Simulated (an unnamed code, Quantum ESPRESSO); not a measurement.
# PrP (Fm-3m): what goes wrong in a phonon run

What do faulty inputs do to a phonon run on PrP (Fm-3m)?

Calculated with Quantum ESPRESSO 7.5; DFT PBEsol, scalar-relativistic, plane waves, PseudoDojo norm-conserving, 4f in core pseudopotentials.

This is a report of a sequence of runs, with most program output left out.

**1. The starting structure**

It takes space group Fm-3m (No. 225, cubic). The conventional cell has a = 5.866 Å, b = 5.866 Å, c = 5.866 Å, α = 90.00°, β = 90.00°, γ = 90.00°. Nearest to Pr lie 6 P at 2.93 Å. Nearest to P lie 6 Pr at 2.93 Å. Farther neighbours are not listed.

**2. Self-consistent run for the response**

The response is built on this ground state, so it is converged far tighter than an energy would need. Occupations are smeared.

Contents of scf.in:

```
 &control
    calculation='scf',
    prefix='x',
    outdir='./tmp',
    pseudo_dir='./pseudo',
    tprnfor=.true.,
    tstress=.true.,
 /
 &system
    ibrav=0,
    nat=2,
    ntyp=2,
    ecutwfc=44.0,
    input_dft='pbesol',
    occupations='smearing',
    smearing='mp',
    degauss=0.02,
 /
 &electrons
    conv_thr=1.0d-12,
    mixing_beta=0.7,
    electron_maxstep=100,
 /
ATOMIC_SPECIES
 Pr    140.9077  Pr.upf
 P      30.9738  P.upf
CELL_PARAMETERS angstrom
    -2.932797152    0.000000000    2.932797152
     0.000000000    2.932797152    2.932797152
    -2.932797152    2.932797152    0.000000000
ATOMIC_POSITIONS crystal
 Pr     0.500000000   0.500000000   0.500000000
 P      0.000000000   0.000000000   0.000000000
K_POINTS automatic
 12 12 12 0 0 0
```

Started as:

```sh
$ OMP_NUM_THREADS=1 mpirun -n 4 pw.x -nk 4 -in scf.in > scf.out
```

It took 5 s on 4 MPI ranks of AMD EPYC 9R45, shared host.

This step gave:

```
volume per atom   : 25.23 Å³
pressure          : -0.006000 GPa
gap on the k-mesh : 0 eV
```

The cell stands at -0.0060 GPa, close enough for phonons.

**3. Linear response on the mesh**

Linear response treats each wavevector in the unit cell, with no supercell; the 4×4×4 mesh fixes the range of the force constants to be had. The change of the potential is kept for the electron-phonon matrix elements.

Contents of ph.in:

```
phonons
 &inputph
    prefix='x',
    outdir='./tmp',
    fildyn='x.dyn',
    tr2_ph=1.0d-18,
    alpha_mix(1)=0.4,
    nmix_ph=8,
    ldisp=.true.,
    nq1=4,
    nq2=4,
    nq3=4,
    electron_phonon='interpolated',
    fildvscf='dvscf',
    el_ph_sigma=0.005,
    el_ph_nsigma=10,
 /
```

Started as:

```sh
$ OMP_NUM_THREADS=1 mpirun -n 4 ph.x -nk 4 -in ph.in > ph.out
```

It took 22 min on 4 MPI ranks.

Read from the output:

| Property | Result |
| --- | --- |
| largest acoustic frequency at the zone centre before the sum rule | -5.2 cm⁻¹ |
| highest optical zone-centre mode (no LO-TO term) | 212.2 cm⁻¹ |
| lowest optical zone-centre mode | 212.2 cm⁻¹ |
| lowest mode on the q mesh (acoustic ones at the zone centre apart) | 64.5 cm⁻¹ |

Frequencies (cm⁻¹) at each irreducible wavevector; negative means imaginary. Frequencies by wavevector:

```tsv
q (fractions)	star	mode 1	mode 2	mode 3	mode 4	mode 5	mode 6
0 0 0	1	-5.2	-5.2	-5.2	212.2	212.2	212.2
0 0 0.25	8	77.51	77.51	111.9	230.3	230.3	283.9
0 0 -0.5	4	108.3	108.3	169.7	240.7	240.7	289.8
0 0.25 0.25	6	64.5	64.5	125.5	224	224	271.2
0 0.25 -0.5	24	104.7	114.5	142.2	231	246.8	271.2
0 0.25 -0.25	12	90.64	109.1	150.1	242.2	242.5	280.6
0 -0.5 -0.5	3	97.23	97.23	128.6	216.3	216.3	252.1
0.25 -0.5 -0.25	6	113.9	113.9	136.2	244	244	262.9
```

Couplings of single modes at a Gaussian broadening of 0.02 Ry, as ph.x prints them; it sets λ to zero for modes under 20 cm⁻¹. Mode couplings, the first 40 of 42 rows:

```tsv
q (fractions)	mode	frequency (cm⁻¹)	λ	linewidth γ (GHz)
0 0 0.25	1	77.51	5.00e-4	0
0 0 0.25	2	77.51	5.00e-4	0.01
0 0 0.25	3	111.9	0.0014	0.03
0 0 0.25	4	230.3	0.0016	0.14
0 0 0.25	5	230.3	0.0016	0.14
0 0 0.25	6	283.9	0.0042	0.56
0 0 -0.5	1	108.3	0	0
0 0 -0.5	2	108.3	0	0
0 0 -0.5	3	169.7	0	0
0 0 -0.5	4	240.7	0	0
0 0 -0.5	5	240.7	0	0
0 0 -0.5	6	289.8	0	0
0 0.25 0.25	1	64.5	0.0195	0.14
0 0.25 0.25	2	64.5	0.0251	0.17
0 0.25 0.25	3	125.5	0.0437	1.15
0 0.25 0.25	4	224	0.2415	20.27
0 0.25 0.25	5	224	0.251	21.07
0 0.25 0.25	6	271.2	0.0401	4.93
0 0.25 -0.5	1	104.7	0.0015	0.03
0 0.25 -0.5	2	114.5	7.00e-4	0.02
0 0.25 -0.5	3	142.2	5.00e-4	0.02
0 0.25 -0.5	4	231	0.0068	0.61
0 0.25 -0.5	5	246.8	0.0013	0.13
0 0.25 -0.5	6	271.2	0.0011	0.14
0 0.25 -0.25	1	90.64	5.00e-4	0.01
0 0.25 -0.25	2	109.1	1.00e-4	0
0 0.25 -0.25	3	150.1	0.0029	0.11
0 0.25 -0.25	4	242.2	2.00e-4	0.02
0 0.25 -0.25	5	242.5	0.0047	0.46
0 0.25 -0.25	6	280.6	0.0032	0.42
0 -0.5 -0.5	1	97.23	0.0519	0.82
0 -0.5 -0.5	2	97.23	0.0473	0.75
0 -0.5 -0.5	3	128.6	0.0383	1.06
0 -0.5 -0.5	4	216.3	0.4132	32.32
0 -0.5 -0.5	5	216.3	0.4238	33.15
0 -0.5 -0.5	6	252.1	0.0429	4.56
0.25 -0.5 -0.25	1	113.9	0.0177	0.38
0.25 -0.5 -0.25	2	113.9	0.0178	0.39
0.25 -0.5 -0.25	3	136.2	0.0073	0.23
0.25 -0.5 -0.25	4	244	0.0341	3.39
```

Optical modes; normalised displacements of the dynamical-matrix file. The modes at Γ (shares of kinetic energy by element, %):

```tsv
mode	frequency (cm⁻¹)	symmetry	Pr %	P %
1	212.2	T1u	18	82
2	212.2	T1u	18	82
3	212.2	T1u	18	82
```

Displacements in mode 1 (212.2 cm⁻¹), the largest set to 1:
```
Pr1  0.10 -0.11  0.22
P2  -0.48  0.48 -1.00
```

The acoustic modes at Γ come out as far as 5.2 cm⁻¹ from zero, where they should vanish, a small numerical error.

**4. Self-consistent run for the response: Gamma-only wave functions**

A fault is put into the input on purpose.

scf.in: that of step 2 with these lines changed.

```diff
@@ -19,5 +19,5 @@
  &electrons
-    conv_thr=1.0d-12,
+    conv_thr=1.0d-10,
     mixing_beta=0.7,
-    electron_maxstep=100,
+    electron_maxstep=60,
  /
@@ -33,3 +33,2 @@
  P      0.000000000   0.000000000   0.000000000
-K_POINTS automatic
- 12 12 12 0 0 0
+K_POINTS gamma
```

Started as:

```sh
$ OMP_NUM_THREADS=1 mpirun -n 4 pw.x -nk 1 -in scf.in > scf.out
```

The job ended after 1.1 s (4 MPI ranks).

The program raised no error, yet the settings are not those of a careful run.

The fault: Gamma-only wave functions; the pressure is 36.99 GPa against -0.006000 GPa in the sound run.

ph.x needs complex wavefunctions on a k mesh.

**5. Linear response at Γ: Gamma-only wave functions**

The response is run on the faulty ground state of the step before.

Contents of ph.in:

```
phonons
 &inputph
    prefix='x',
    outdir='./tmp',
    fildyn='b.dyn',
    tr2_ph=1.0d-18,
    alpha_mix(1)=0.4,
    nmix_ph=8,
    niter_ph=50,
 /
0.000000000 0.000000000 0.000000000
```

Started as:

```sh
$ OMP_NUM_THREADS=1 mpirun -n 4 ph.x -nk 1 -in ph.in > ph.out
```

Run time: 0.89 s. Hardware: 4 MPI ranks.

The program refused the input: “Error in routine phq_readin (1): cannot start from pw.x data file using Gamma-point tricks”.

The fault: Gamma-only wave functions.

ph.x needs complex wavefunctions on a k mesh.

**6. Self-consistent run for the response: one k-point**

scf.in: that of step 4 with these lines changed.

```diff
@@ -33,2 +33,3 @@
  P      0.000000000   0.000000000   0.000000000
-K_POINTS gamma
+K_POINTS automatic
+ 1 1 1 0 0 0
```

Started as:

```sh
$ OMP_NUM_THREADS=1 mpirun -n 4 pw.x -nk 1 -in scf.in > scf.out
```

Wall time 1.1 s (4 MPI ranks).

The program raised no error, yet the settings are not those of a careful run.

The fault: one k-point; the pressure is 36.99 GPa against -0.006000 GPa in the sound run.

One point can't stand for the zone of a small cell; the mesh has to be converged.

**7. Zone-centre response: one k-point**

It starts from a fresh copy of the ground state of step 6.

ph.in is that of step 5.

Started as:

```sh
$ OMP_NUM_THREADS=1 mpirun -n 4 ph.x -nk 1 -in ph.in > ph.out
```

The job ended after 3.4 s (4 MPI ranks; 13 s of CPU time).

The program raised no error, yet the settings are not those of a careful run.

The fault: one k-point; the modes run from -1014 to -5 cm⁻¹, where the sound run has -5 to 212 cm⁻¹.

One point can't stand for the zone of a small cell; the mesh has to be converged.

**8. Summary of results**

```
Gamma-only wave functions (pw.x) : ran to the end; the pressure is 36.99 GPa against -0.006000 GPa in the sound run
Gamma-only wave functions (ph.x) : refused: Error in routine phq_readin (1): cannot start from pw.x data file using Gamma-point tricks
One k-point (pw.x)               : ran to the end; the pressure is 36.99 GPa against -0.006000 GPa in the sound run
One k-point (ph.x)               : ran to the end; the modes run from -1014 to -5 cm⁻¹, where the sound run has -5 to 212 cm⁻¹
```

What this shows: An error message ends the chain for Gamma-only wave functions. It runs on without an error for one k-point; there the results, not the exit status, have to be read.

[Host names and launcher messages were left out of these logs when they were recorded.]

[Logs are printed without paths, hosts, clocks, repeated set-up lines and the standing remarks that a program may print on its own settings, such as how far it seeks lower states.]

[Hosts, paths, dates, database ids (printed as entryN), source tags and the programs' standing remarks are cut or masked in the printed files.]
